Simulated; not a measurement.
**ThSiO4 (I4_1/amd): O_i (4-fold void), q = −1**

One charge state (−1) of a self-interstitial in ThSiO4 (I4_1/amd), run in a cell of 48 host atoms with 1 O put in.

Calculated with an electronic-structure code; plane-wave PAW DFT, PBEsol; relaxation and single points of a defect supercell at fixed charge in a uniform background.

Report form: the programs' logs are mostly left out.

### Step 1. The structure

The cell holds 49 atoms: 8 Th, 8 Si and 33 O. Cell: a = 9.515 Å, b = 9.515 Å, c = 10.083 Å, α = 58.0°, β = 58.0°, γ = 64.0°. It derives from ThSiO4 (space group I4_1/amd). Nearest the centre at fractional (0.537, 0.588, 0.713): O49 at 0.00 Å, O26 at 2.00 Å, O35 at 2.00 Å, O18 at 2.01 Å, O39 at 2.01 Å, Th3 at 2.41 Å, Th6 at 2.41 Å, O47 at 2.88 Å. The cell carries charge −1.

Screening for the image-charge correction: ε∞ = (3.70, 3.70, 3.93), ε0 = (13.47, 13.47, 11.97), from a response run on this crystal (DFPT, PBEsol) at that run's own cell.

The cell's shortest repeat is 9.5 Å.

Spin is on, and the cell's moment is fixed at 1 μB.

### Step 2. Relaxing the atoms, PBEsol

Random displacements of about 0.05 Å break the site symmetry at the start, so that the relaxation can reach a distorted minimum if there is one. Forces are taken at one point at (¼, ¼, ¼). The cell holds 1 electron more than the neutral one, with a uniform background that keeps it neutral on the whole. The electron count is odd, so at least one spin is unpaired; this run locks the moment at 1 μB.

File qm1_M1.relax/input.yaml:

```yaml
crystal:
  lattice:
    - [0.0, 7.12975487, 6.30160584]
    - [7.12975487, 0.0, 6.30160584]
    - [7.12975487, 7.12975487, 0.0]
  atoms:
    - { symbol: Th, position: [0.0, 0.0, 0.5] }
    - { symbol: Th, position: [0.25, 0.25, 0.75] }
    - { symbol: Th, position: [0.5, 0.5, 0.0] }
    - { symbol: Th, position: [0.75, 0.75, 0.25] }
    - { symbol: Th, position: [0.125, 0.625, 0.375] }
    - { symbol: Th, position: [0.375, 0.875, 0.625] }
    - { symbol: Th, position: [0.625, 0.125, 0.875] }
    - { symbol: Th, position: [0.875, 0.375, 0.125] }
[... 36 atom lines left out ...]
    - { symbol: O, position: [0.00515995, 0.82792956, 0.17207044] }
    - { symbol: O, position: [0.25515995, 0.07792956, 0.42207044] }
    - { symbol: O, position: [0.50515995, 0.32792956, 0.67207044] }
    - { symbol: O, position: [0.75515995, 0.57792956, 0.92207044] }
  supercell: [1, 1, 1]
  defects: [{ interstitial: { symbol: O, position: [0.5367, 0.5883, 0.7133] } }]
total_charge: -1
basis:
  ecutwfc: 420
  xc_grid: 2
hamiltonian:
  xc: pbesol
kpoints:
  mp_grid: { grid: [1, 1, 1], shift: [0.25, 0.25, 0.25] }
magnetization:
  spin_polarized: true
  initial_magnetization: 1
  spin_locking: { lock_magnetization: hard }
scf:
  occupations: { method: fixed }
  max_iter: 60
output:
  forces: true
  charged_corrections: { epsilon: [3.7, 3.7, 3.93], static_epsilon: [13.47, 13.47, 11.97] }
relax:
  f_tol: 0.02
  max_steps: 80
  random_displacement: { amplitude: 0.05, seed: 3085 }
checkpoint:
  write: "../qm1_M1.relax.run"
  compress: false
  write_wavefunctions: true
  write_every: 100000
```

Started as:

```console
> dft run input.yaml --threads 4 --pin off --max-ram 7536MiB --backend cpu --events-out ev --progress --plain --runs-dir out
```

Wall time 3 min (4 threads of Arm Neoverse V1, shared host); peak memory 1.8 GiB; 12 min of CPU time.

Step by step:

```csv
step,energy less that of the first step (eV),largest force component (eV/Å)
1,0.0000,4.2545
2,-3.4695,2.1447
3,-4.7820,0.6720
4,-4.9718,0.8042
5,-5.0998,0.8191
6,-5.2734,0.4042
7,-5.4103,0.3590
8,-5.4796,0.1950
9,-5.4921,0.5136
10,-5.5701,0.6473
11,-5.3899,1.9284
12,-5.6699,0.2188
13,-5.6887,0.1081
14,-5.6907,0.0161
15,-5.6907,0.0161
```

Relaxation step 11 was tried and not accepted.

The atoms that moved most (Å, from the sites as typed, ahead of the random displacement, the mean shift of all atoms taken out):

```csv
atom,dx,dy,dz,length
O49,0.396,0.490,1.250,1.400
O35,0.960,-0.030,-0.059,0.962
Si12,-0.029,-0.220,-0.089,0.240
O39,-0.094,0.140,-0.108,0.201
O42,0.034,0.143,-0.108,0.182
O24,-0.086,0.041,-0.063,0.114
O48,-0.029,-0.100,0.001,0.105
Th3,-0.031,-0.088,0.037,0.100
```

The largest force component ends at 0.0161 eV/Å, within the tolerance of 0.02 eV/Å. The energy fell by 5.69 eV, counted from the randomly displaced start.

Neighbours of O49 at the end:

```csv
atom,distance (Å)
Si12,1.782
O35,1.978
Th6,2.481
O32,2.527
Th3,2.535
O39,2.565
O48,2.648
O24,2.685
```

Among the atoms that came to bonding distance: Si12–O49 1.78 Å (from 3.28).

### Step 3. Single point

This run also reports how far each state near the gap is spread, and the spin density at the nuclei.

File qm1_M1.point/input.yaml:

```yaml
crystal:
  checkpoint: "../qm1_M1.relax.run"
  host: checkpoint
total_charge: -1
basis:
  ecutwfc: 420
  xc_grid: 2
hamiltonian:
  xc: pbesol
kpoints:
  mp_grid: { grid: [1, 1, 1], shift: [0.25, 0.25, 0.25] }
magnetization:
  spin_polarized: true
  initial_magnetization: 1
  spin_locking: { lock_magnetization: hard }
scf:
  occupations: { method: fixed }
  max_iter: 60
output:
  forces: true
  eigenvalues: true
  charged_corrections:
    epsilon: [3.7, 3.7, 3.93]
    static_epsilon: [13.47, 13.47, 11.97]
    defect_position: [0.5367, 0.5883, 0.7133]
  eigenstates: { localisation: true }
  populations: true
  efg: {}
  band_densities: [{ bands: [v1, v1] }, { bands: [c1, c1] }]
  write_density: true
  write_potential: true
  volumetric_format: npy
  elf: true
checkpoint:
  read: "../qm1_M1.relax.run"
  write: "../qm1_M1.point.run"
  compress: false
  write_wavefunctions: false
  write_every: 100000
```

Wall time 22 s (4 threads); peak memory 1.6 GiB; 76 s of CPU time.

States next to the filling edge at the first k-point, on the run's own zero (eigenstates.tsv). The participation number counts the atoms that a state is spread over, of 49; bands count from 0.

```csv
spin,band,energy (eV),occupation,participation,largest share on,share
down,157,7.448,1.00,26.6,O19,0.08
down,158,7.565,1.00,19.4,O19,0.10
down,159,7.609,1.00,17.1,O46,0.12
down,160,7.655,1.00,25.9,O32,0.09
down,161,7.751,1.00,16.9,O48,0.12
down,162,8.048,1.00,7.6,O35,0.24
down,163,10.287,0.00,2.6,O49,0.43
down,164,12.816,0.00,10.9,Th2,0.17
down,165,12.909,0.00,8.8,Th2,0.25
down,166,12.940,0.00,6.4,Th4,0.35
down,167,12.998,0.00,10.5,Th2,0.16
up,158,7.527,1.00,18.3,O19,0.11
up,159,7.554,1.00,14.4,O46,0.13
up,160,7.624,1.00,23.0,O32,0.09
up,161,7.684,1.00,24.7,O48,0.11
up,162,7.887,1.00,11.4,O35,0.14
up,163,8.825,1.00,2.8,O49,0.42
up,164,12.814,0.00,10.9,Th2,0.17
up,165,12.909,0.00,8.8,Th2,0.25
up,166,12.940,0.00,6.4,Th4,0.35
up,167,12.998,0.00,10.6,Th2,0.16
up,168,13.040,0.00,10.4,Th8,0.19
```

Under PBEsol at one point at (¼, ¼, ¼), the highest filled state is spin up, spread over 3 of 49 atoms, and the lowest empty one, 1.46 eV above it, is spin down, spread over 3 of 49 atoms.

Valence electrons by atom (Löwdin), nearest atoms first, with the excess over far atoms of the same element, which can also hold differences between inequivalent host sites (the log counts sites from 0):

```csv
atom,distance from the centre (Å),electrons,excess
O49,1.41,6.490,-0.152
O26,2.01,6.636,-0.007
O18,2.05,6.643,0.000
O39,2.19,6.625,-0.018
Th3,2.31,10.859,0.018
Th6,2.36,10.857,0.017
O35,2.73,6.491,-0.151
O47,2.90,6.646,0.003
```

The largest moments in the atoms' spheres: O49 0.41, O35 0.41, O22 0.02, O24 0.02, O39 0.01, O42 0.01 μB.

Contact couplings A = (2/3) μ0 ge μB gN μN ρs / (2S h), for each element's most abundant magnetic isotope:

```csv
atom,isotope,distance from the centre (Å),contact spin density (e/Å³),A (MHz)
Si12,29Si,3.09,-0.236,31.0
O49,17O,1.41,0.231,-20.7
O35,17O,2.73,0.227,-20.4
Th6,229Th,2.36,-0.916,-19.6
Th3,229Th,2.31,-0.550,-11.7
O22,17O,5.03,0.0701,-6.3
O24,17O,2.91,0.0545,-4.9
O42,17O,4.23,0.0451,-4.1
O39,17O,2.19,0.0369,-3.3
O29,17O,4.13,0.0252,-2.3
```

Spin density in the ac plane at fractional y = 0.588, through the centre, with atoms of Th and Si and O within 0.45 Å of it.

Ten even steps from '_' (0.00 e/Å³) to '@' (0.11 e/Å³), each cell a mean:
```
______________________________________________________
______________________________________________________
______________________________________________________
______________________________________________________
______________________________________________________
______________________________________________________
__________________________________--==::______________
________________________________..==@@##--..__________
__________________________________..==**==..__________
____________________________________..::....__________
______________________________________________________
______________________________________________________
____________________________________________::..______
____________________________________________....______
______________________________________________________
______________________________________________________
______________________________________________________
______________________________________________________
______________________________________________________
______________________________________________________
______________________________________________________
______________________________________________________
______________________________________________________
______________________________________________________
```
Columns run along a (9.5 Å), rows up along c (10.1 Å). Atoms in or near the plane, at fractional coordinates: Th at (0.12, 0.38), Si at (0.12, 0.87), O at (0.87, 0.45), O at (0.29, 0.88), O at (0.95, 0.04), O at (0.75, 0.91).

Electrostatic potential energy in the ac plane at fractional y = 0.588, through the centre, with atoms of Th and Si and O within 0.45 Å of it. With pseudopotentials it is smooth inside the atoms' cores, unlike the true potential.

Ten even steps from '_' (-46 eV) to '@' (15 eV), each cell a mean:
```
##**++**%%@@%%##%%%%**::____..++%%@@**==++%%@@@@@@@@%%
%%++....--##++----####++..____--##%%**::..--%%@@@@@@@@
%%**::____==++::..--##%%**----==**%%%%==..::**@@@@@@@@
@@%%++::__::****====##@@%%########%%@@%%**++##@@@@@@@@
@@@@%%##++++##%%%%%%@@@@@@@@%%%%%%@@@@@@@@@@@@@@@@@@@@
@@@@@@@@%%%%%%@@@@@@@@@@@@@@@@@@@@@@@@@@@@@@@@@@@@@@@@
@@@@@@@@@@@@@@@@@@@@@@@@@@@@@@@@@@%%%%@@@@@@@@@@@@@@@@
@@@@@@@@@@@@@@@@@@@@@@@@@@@@@@@@@@@@%%@@@@@@@@@@@@@@@@
@@@@@@@@@@@@@@@@@@@@@@@@@@@@@@@@@@@@@@@@@@@@@@@@@@@@@@
@@@@@@@@@@@@@@@@@@@@@@@@@@@@@@@@@@@@@@@@@@@@@@@@@@@@@@
%%%%%%%%@@@@@@@@@@@@%%%%##**##@@@@@@@@@@@@@@@@@@@@@@%%
##++++**%%@@@@@@@@@@%%##**++**%%@@@@@@@@@@@@%%@@@@@@%%
++..__..==##%%%%%%%%%%##++++**%%@@@@@@@@@@%%++++##%%%%
++________::##%%@@@@@@%%##****##%%@@@@%%@@%%++--==%%%%
##--________--##@@@@@@@@%%%%##%%%%%%%%%%%%%%%%**++##%%
%%**::______::**%%@@@@@@@@@@@@@@@@@@%%%%####%%%%@@@@@@
@@%%##==::..==**%%@@@@@@@@@@@@@@@@%%%%%%######%%@@@@@@
@@@@@@%%##**####%%@@@@@@@@@@@@@@@@@@@@%%%%%%##%%%%@@@@
@@@@@@@@@@%%%%%%@@@@@@@@@@@@@@@@@@@@@@@@@@%%%%%%%%@@@@
@@@@@@@@@@@@@@@@@@@@%%@@@@@@@@@@@@@@@@@@@@@@@@@@@@@@@@
@@@@@@@@@@@@@@@@@@@@%%%%@@@@@@@@@@@@@@@@@@@@@@@@%%%%@@
%%@@@@@@@@@@@@@@@@%%%%%%%%@@@@@@@@@@@@@@@@@@@@@@**--==
==%%@@@@@@@@@@@@@@%%**++++##%%@@@@@@@@@@@@@@@@@@##--::
==##%%@@@@@@@@@@@@##++::..::++%%@@@@@@@@@@@@@@@@@@##==
```
Columns run along a (9.5 Å; values clipped at the 3rd and 97th percentile), rows up along c (10.1 Å). Atoms in or near the plane, at fractional coordinates: Th at (0.12, 0.38), Si at (0.12, 0.87), O at (0.87, 0.45), O at (0.29, 0.88), O at (0.95, 0.04), O at (0.75, 0.91).

ELF in the ac plane at fractional y = 0.588, through the centre, with atoms of Th and Si and O within 0.45 Å of it. It is the smooth field of the valence electrons, not physical close to the nuclei.

Ten even steps from '0' (0.01) to '9' (0.83), each cell a mean:
```
886247998359999626999840136
332138999846999844975994002
232116987973589842686797200
256422799995135421268998300
145642358996201233224675200
013332113454101478631121000
000111000000000479973100000
000000000000000147885100111
100000000024552002453100112
100002221136887410000000001
121004665226999840002332000
478622798634899972015887411
799984489863478762015999942
795368448975224321002799983
497118833664212322111269995
159758951111013566323324775
014899851100001588743431122
000244422453100368863222000
000001002788620036762101000
100011101589851001331013443
510001100246762000000027998
951000000123321000000027999
983000000367641013431015998
996114641389986226986201589
```
Columns run along a (9.5 Å), rows up along c (10.1 Å). Atoms in or near the plane, at fractional coordinates: Th at (0.12, 0.38), Si at (0.12, 0.87), O at (0.87, 0.45), O at (0.29, 0.88), O at (0.95, 0.04), O at (0.75, 0.91).

### Step 4. Another attempt

The same state is set up once more, with less care.

File qm1_M1.try0/input.yaml:

```yaml
crystal:
  lattice:
    - [0.0, 7.12975487, 6.30160584]
    - [7.12975487, 0.0, 6.30160584]
    - [7.12975487, 7.12975487, 0.0]
  atoms:
    - { symbol: Th, position: [-0.0014895, -0.00171823, 0.497784] }
    - { symbol: Th, position: [0.25345235, 0.24108884, 0.75322229] }
    - { symbol: Th, position: [0.49949904, 0.50733072, -0.01147971] }
[... 2 atom lines left out ...]
    - { symbol: Th, position: [0.38111995, 0.8709057, 0.62530268] }
[... 4 atom lines left out ...]
    - { symbol: Si, position: [0.50068259, 0.49444816, 0.50140767] }
    - { symbol: Si, position: [0.73004217, 0.75667784, 0.73937886] }
[... 3 atom lines left out ...]
    - { symbol: Si, position: [0.87778923, 0.36498281, 0.63019499] }
[... 1 atom line left out ...]
    - { symbol: O, position: [0.4934665, 0.66918851, 0.50234492] }
[... 5 atom lines left out ...]
    - { symbol: O, position: [0.87426094, 0.53357041, 0.45462539] }
[... 1 atom line left out ...]
    - { symbol: O, position: [0.29368172, 0.61782917, 0.87833829] }
[... 8 atom lines left out ...]
    - { symbol: O, position: [0.50431827, 0.82023134, 0.81458809] }
[... 3 atom lines left out ...]
    - { symbol: O, position: [0.71127326, 0.35552496, 0.80875211] }
[... 7 atom lines left out ...]
    - { symbol: O, position: [0.50761285, 0.32274721, 0.67353795] }
[... 1 atom line left out ...]
    - { symbol: O, position: [0.64298155, 0.68127704, 0.67608477] }
  host:
    repeats: [1, 1, 1]
    atoms:
      - { symbol: Th, position: [0.0, 0.0, 0.5] }
      - { symbol: Th, position: [0.25, 0.25, 0.75] }
      # ... 46 more atoms of the perfect host
total_charge: -1
basis:
  ecutwfc: 420
  xc_grid: 2
hamiltonian:
  xc: pbesol
kpoints:
  mp_grid: { grid: [1, 1, 1], shift: [0.25, 0.25, 0.25] }
magnetization:
  spin_polarized: true
  initial_magnetization: 1
  spin_locking: { lock_magnetization: hard }
scf:
  occupations: { method: fixed }
  max_iter: 75
output:
  forcess: true
  eigenvalues: true
  charged_corrections:
    epsilon: [3.7, 3.7, 3.93]
    static_epsilon: [13.47, 13.47, 11.97]
    defect_position: [0.5367, 0.5883, 0.7133]
```

Wall time 0.03 s (4 threads); peak memory 0.022 GiB.

The program refused the input before any cycle.

The program's message: “Error: YAML parse error: error: line 123 column 3: unknown field `forcess`, expected one of write_density, write_potential, write_potential_components, volumetric_format, write_bands, fatbands, popula …”

A key was misspelt on purpose.

What was changed: output.forces = "forcess" (was "forces").

### Step 5. One more run at this charge

A result that moves with a numerical setting isn't converged in it, so settings are changed against the first run's last step.

qm1_M1.try2/input.yaml, as its differences from qm1_M1.try0/input.yaml of step 4:

```diff
@@ -38,3 +38,3 @@
 basis:
-  ecutwfc: 420
+  ecutwfc: "200 eV"
   xc_grid: 2
@@ -50,5 +50,5 @@
   occupations: { method: fixed }
-  max_iter: 75
+  max_iter: 60
 output:
-  forcess: true
+  forces: true
   eigenvalues: true
```

Run time: 11 s. Hardware: 4 threads; peak memory 0.83 GiB.

The run converged with other settings, drawn as a test and not checked for convergence; the results below rest on the first set.

What was changed: basis.ecutwfc = "200 eV" (was 420).

From the caveats of place-levels on the PBEsol run of this state at one point at (¼, ¼, ¼), each cut to its opening words:

- charge −1 (1 μB): its alignment with the host at atomic sites is doubtful: the mean over the far sites moves by -0.1299 eV from their farther parts to their nearer, more than [...]
- charge −1 (1 μB): its displacements don't fall off away from the defect: farther atoms stand 0.066 Å off the host's places
- charge −1 (1 μB): flagged: stability check not made

### Step 6. Summary of results

```json
{
 "charge": "−1",
 "total moment": "1.00 μB, locked in the input",
 "energy gained in the first finished relaxation of this state as set up": "5.69 eV, from the start as set up",
 "largest displacement from the places given at the start": "1.40 Å",
 "neighbours of O49": "Si 1.78, O 1.98, Th 2.48, O 2.53, Th 2.54, O 2.57 Å",
 "correction by place-levels, image charge and alignment (PBEsol)": "0.00 eV",
 "highest filled state at the first k-point": "spin up, spread over 3 of 49 atoms",
 "lowest empty state at the first k-point": "1.46 eV above it, spin down, spread over 3 of 49 atoms",
 "largest moment in an atom's sphere": "0.41 μB on O49; 1 other comes within a tenth of that",
 "largest contact hyperfine coupling": "31 MHz (29Si, Si12)"
}
```

**Reading.** At charge −1 the cell relaxes by 5.69 eV from its start (a figure that depends in part on that start) in its first finished relaxation; after the last one (PBEsol) atoms stand up to 1.40 Å from the places given at the start; at the first k-point the highest filled state is spread over 3 of 49 atoms and the lowest empty one lies 1.46 eV above it. place-levels (PBEsol) holds charge −1 at 1 μB, and puts (0/−1) at 2.15 eV and (−1/−2) at 2.48 eV above the valence top, with a gap of 4.98 eV. The energy fell by 5.691 eV from the randomly displaced start; against the sites as typed, O49 ends farthest off, by 1.40 Å, once the mean shift is taken out. O49 ends 1.41 Å from where it was put, so the defect's name tells the start alone. Against a neutral run at the same places, place-levels reads the difference in charge as narrow (1.02 Å where it is widest against the cell, wide from 1.36 Å); the carrier so read can be that of either run. What this leaves open: one k-point off the zone centre stands for the whole zone; PBEsol makes the gap too small and tends to spread out bound carriers; spin–orbit coupling, which can matter with heavy atoms, is left out.

[Logs are printed without paths, hosts, clocks, repeated set-up lines and the standing remarks that a program may print on its own settings, such as how far it seeks lower states.]

[Hosts, paths, dates, database ids (printed as entryN), source tags and the programs' standing remarks are cut or masked in the printed files.]

[A defect's name tells the site on which it was built; relaxed atoms can leave that site.]

[For some hosts the program warned that the k-mesh of the response run may be too coarse for force constants and the static dielectric constant; such warnings are not shown here.]
